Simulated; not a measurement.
# Magnetic state of Rb2MnF4 from several starts, part 2 of 2

Wanted: the moments of Rb2MnF4 and the energy of each order that was tried.

Plane-wave spin-polarised DFT; first run at PBE with U = 4 eV on Mn d; each input names its own settings.

So far, largest site moment (μB): step 2 (run 1 (ferro +)) 4.22; step 3 (start 2: antiferro q=(0,0,1/2) +−) 4.20.

In doubt: couplings from runs with rigid moments are approximate, which bears on exchange couplings and what follows from them.

**4. Order 3, typed as antiferro q=(0,1/2,0) +−**

Level of this step: PBE with U = 4 eV on Mn d; plane-wave spin-polarised DFT, collinear, PAW, self-consistent single point; PAW set soft_1.

The density is converged from the given moments; the state reached depends on that start.

To compare like with like, the orbital state of the lowest run so far is carried over.

The cell is doubled to 14 atoms to hold this order.

This run holds the same structure in another cell (b 7.498 → 14.996 Å, c 14.996 → 7.498 Å).

input.yaml

```yaml
crystal:
  lattice:
    - [-2.1, 2.1, 6.885]
    - [4.2, -4.2, 13.77]
    - [2.1, 2.1, -6.885]
  atoms:
    - { symbol: Rb, position: [0.35368921, 0.176844605, 0.0] }
    - { symbol: Rb, position: [0.35368921, 0.676844605, 0.0] }
    - { symbol: Rb, position: [0.64631079, 0.323155395, 0.0] }
    - { symbol: Rb, position: [0.64631079, 0.823155395, 0.0] }
    - { symbol: Mn, position: [0.0, 0.0, 0.0], spin: 4.5 }
    - { symbol: Mn, position: [0.0, 0.5, 0.0], spin: -4.5 }
    - { symbol: F, position: [0.15274669, 0.076373345, 0.0] }
    - { symbol: F, position: [0.15274669, 0.576373345, 0.0] }
    - { symbol: F, position: [0.84725331, 0.423626655, 0.0] }
    - { symbol: F, position: [0.84725331, 0.923626655, 0.0] }
    - { symbol: F, position: [0.5, 0.0, 0.5] }
    - { symbol: F, position: [0.5, 0.5, 0.5] }
    - { symbol: F, position: [0.0, 0.25, 0.5] }
    - { symbol: F, position: [0.0, 0.75, 0.5] }
magnetization:
  spin_polarized: true
kpoints:
  mp_grid: { grid: [8, 4, 8] }
hamiltonian:
  xc: pbe
  hubbard:
    occupation_matrices:
      a2_more:
        matrix:
          - [0.9953, 0.0, 0.0, 0.0, 0.0]
          - [0.0, 0.998, 0.0, 0.0, 0.0]
          - [0.0, 0.0, 0.998, 0.0, 0.0]
          - [0.0, 0.0, 0.0, 0.994, 0.0]
          - [0.0, 0.0, 0.0, 0.0, 0.998]
      a2_less:
        matrix:
          - [0.0812, 0.0, 0.0, 0.0, 0.0]
          - [0.0, 0.0274, 0.0, 0.0, 0.0]
          - [0.0, 0.0, 0.0274, 0.0, 0.0]
          - [0.0, 0.0, 0.0, 0.0771, 0.0]
          - [0.0, 0.0, 0.0, 0.0, 0.0259]
    sites:
      - { site: 4, l: d, u_eff: 4.0, starting_ns: [{ spin: up, occupation_matrix: a2_more }, { spin: down, occupation_matrix: a2_less }] }
      - { site: 5, l: d, u_eff: 4.0, starting_ns: [{ spin: up, occupation_matrix: a2_less }, { spin: down, occupation_matrix: a2_more }] }
    projectors: ortho-atomic
  pseudopotentials: { kind: paw, paw: { folder: soft_1 } }
scf:
  occupations: { method: fermi_dirac, width: 0.05 }
  lower_state_search: "off"
checkpoint:
  write: ground.run
  compress: false
  write_wavefunctions: false
  write_every: 100000
```

Run with:

```console
$ dft run input.yaml --threads 4 --pin off --max-ram 15360MiB --backend cpu --events-out ev --progress --plain --runs-dir out
```

Numbers of over 12 decimals in the logs are rounded to 6 here.

The program printed:

```text
[...]
Crystal: 14 atoms, lattice volume = 242.903 Å³
Basis set: ecut = 420 eV, 4699 PW (Γ), FFT grids on a1+a3, a2+2a3, a3
Bands: 80, of which v1, the nominal top of the filled ones, is band 61 counted from 1 (60 counted from 0)
Symmetry: 4 space group operations
[...]
k-points: 78 of 256
[...]
Starting moments: Σ|m| = 9 μB on 2 of 14 sites
[...]
Free energy (F): -27346.975848 eV
[...]
Internal energy: -27346.975848 eV  (E = F + TS)
E sigma→0 (E₀):  -27346.975848 eV
Fermi energy:    7.314078 eV
[...]
--- Specified on-site occupations, and those of the state reported ---
  electrons in the specified blocks: 10.4446 specified, 10.4414 found
[...]
Occupation matrices written to <dir>
[key lines of the parts left out:]
SCF converged after 13 iterations
Magnetization: 0.0000 μB (61.0000 up, 61.0000 down)
```

It took 48 s on 4 threads of Arm Neoverse V1, shared host; peak memory 2.3 GiB; 3.2 min of CPU time.

Site moment by atom:

| atom | site moment (μB) |
| --- | --- |
| Rb1 | 0.00 |
| Rb2 | 0.00 |
| Rb3 | 0.00 |
| Rb4 | 0.00 |
| Mn5 | 4.21 |
| Mn6 | -4.21 |
| F7 | 0.03 |
| F8 | -0.03 |
| F9 | -0.03 |
| F10 | 0.03 |
| F11 | 0.05 |
| F12 | -0.05 |
| F13 | 0.00 |
| F14 | 0.00 |

The run ends antiferromagnetic, with moments up to 4.21 μB, 1.58 meV an atom below the first run in free energy.

**5. Start 4: ferro +**

The same order again, its shells started from the orbital state of the lowest run.

input.yaml

```yaml
crystal:
  lattice:
    - [-2.1, 2.1, 6.885]
    - [2.1, -2.1, 6.885]
    - [2.1, 2.1, -6.885]
  atoms:
    - { symbol: Rb, position: [0.35368921, 0.35368921, 0.0] }
    - { symbol: Rb, position: [0.64631079, 0.64631079, 0.0] }
    - { symbol: Mn, position: [0.0, 0.0, 0.0], spin: 4.5 }
    - { symbol: F, position: [0.15274669, 0.15274669, 0.0] }
    - { symbol: F, position: [0.84725331, 0.84725331, 0.0] }
    - { symbol: F, position: [0.5, 0.0, 0.5] }
    - { symbol: F, position: [0.0, 0.5, 0.5] }
magnetization:
  spin_polarized: true
kpoints:
  mp_grid: { grid: [8, 8, 8] }
hamiltonian:
  xc: pbe
  hubbard:
    occupation_matrices:
      a2_more:
        matrix:
          - [0.9953, 0.0, 0.0, 0.0, 0.0]
          - [0.0, 0.998, 0.0, 0.0, 0.0]
          - [0.0, 0.0, 0.998, 0.0, 0.0]
          - [0.0, 0.0, 0.0, 0.994, 0.0]
          - [0.0, 0.0, 0.0, 0.0, 0.998]
      a2_less:
        matrix:
          - [0.0812, 0.0, 0.0, 0.0, 0.0]
          - [0.0, 0.0274, 0.0, 0.0, 0.0]
          - [0.0, 0.0, 0.0274, 0.0, 0.0]
          - [0.0, 0.0, 0.0, 0.0771, 0.0]
          - [0.0, 0.0, 0.0, 0.0, 0.0259]
    sites:
      - { site: 2, l: d, u_eff: 4.0, starting_ns: [{ spin: up, occupation_matrix: a2_more }, { spin: down, occupation_matrix: a2_less }] }
    projectors: ortho-atomic
  pseudopotentials: { kind: paw, paw: { folder: soft_1 } }
scf:
  occupations: { method: fermi_dirac, width: 0.05 }
  lower_state_search: "off"
checkpoint:
  write: ground.run
  compress: false
  write_wavefunctions: false
  write_every: 100000
```

The program printed:

```text
[...]
Crystal: 7 atoms, lattice volume = 121.451 Å³
Basis set: ecut = 420 eV, 2323 PW (Γ), FFT grids on a1+a3, a2+a3, a3
Bands: 40, of which v1, the nominal top of the filled ones, is band 31 counted from 1 (30 counted from 0)
Symmetry: 16 space group operations
[...]
k-points: 59 of 512
[...]
Starting moments: Σ|m| = 4.5 μB on 1 of 7 sites
[...]
Free energy (F): -13673.476889 eV
[...]
Internal energy: -13673.476889 eV  (E = F + TS)
E sigma→0 (E₀):  -13673.476889 eV
Fermi energy:    7.384014 eV
[...]
--- Specified on-site occupations, and those of the state reported ---
  electrons in the specified blocks: 5.2223 specified, 5.2166 found
[...]
Occupation matrices written to <dir>
[key lines of the parts left out:]
SCF converged after 13 iterations
Magnetization: 5.0000 μB (33.0000 up, 28.0000 down)
```

It took 16 s on 4 threads; peak memory 0.76 GiB.

The run ends ferromagnetic, with moments up to 4.22 μB.

It ends on the same state as the earlier run of this order.

**6. Ranking**

Lowest of the starts tried; no proof of the ground state. Ranking, by row:

| typed order | final state | order kept | energy over the lowest (meV an atom) | energy (meV a magnetic atom) | largest moment (μB) | net moment (μB a cell) | atoms |
| --- | --- | --- | --- | --- | --- | --- | --- |
| antiferro q=(0,0,1/2) +- | antiferromagnetic | yes | 0 | 0 | 4.201 | 0 | 14 |
| antiferro q=(0,1/2,0) +- | antiferromagnetic | yes | 1.427 | 9.99 | 4.208 | 0 | 14 |
| ferro + | ferromagnetic | yes | 3.004 | 21.03 | 4.216 | 5 | 7 |

**7. Against a Heisenberg model**

Couplings from a run on the lowest state (rigid moments), for some of the shells:

| pair | distance (Å) | mean J (meV) | range within the shell (meV) |
| --- | --- | --- | --- |
| Mn–Mn | 4.20 | -3.46 | 0 |
| Mn–Mn | 5.94 | -0.0421 | 0 |
| Mn–Mn | 7.50 | -7.5e-5 | 0 |
| Mn–Mn | 8.40 | 0.00779 | 0 |
| Mn–Mn | 9.39 | 1.2e-4 | 0 |
| Mn–Mn | 9.57 | -2.5e-5 | 0 |

With E = −Σ J e·e over ordered pairs, summed pair by pair out to 11.26 Å, the orders cost (meV a magnetic atom):

| typed order | self-consistent | from the couplings |
| --- | --- | --- |
| antiferro q=(0,0,1/2) +- | 0.0 | 0.0 |
| antiferro q=(0,1/2,0) +- | 10.0 | 13.5 |
| ferro + | 21.0 | 27.7 |

**8. Outcome**

| Property | Result |
| --- | --- |
| lowest state found | antiferromagnetic (typed antiferro q=(0,0,1/2) +−) |
| largest site moment in that state | 4.20 μB |
| net moment a cell in that state | 0 μB |
| next state | antiferromagnetic, 9.99 meV a magnetic atom higher |

What this shows: Of the runs that finished, the antiferromagnetic state from the start «antiferro q=(0,0,1/2) +−» lies lowest, with moments up to 4.20 μB, 10.0 meV a magnetic atom below the next, another antiferromagnetic state. The moments on Mn change by no more than 1 % between the orders, so they keep their size. The couplings rank the orders as the self-consistent runs do; the largest miss is 6.64 meV, on an order at 21.0 meV.

What this leaves open: Only the starts of this study were tried; further patterns, canted and longer-period orders are not in the ranking. The cell is a database entry; whether it is the phase that this substance takes at low temperature was not checked, so the results belong to this structure alone. The program's own search for lower states was off in the run that this rests on.

[Logs and program files are shortened in this print: banners, set-up blocks, solver, clock and traceback lines can be left out without a mark of their own.]

[Logs are printed without paths, hosts, clocks, repeated set-up lines and the standing remarks that a program may print on its own settings, such as how far it seeks lower states.]

[Hosts, paths, dates, database ids (printed as entryN), source tags and the programs' standing remarks are cut or masked in the printed files.]

[Where a cell is said to come from a database of computed structures, the database is the Materials Project.]
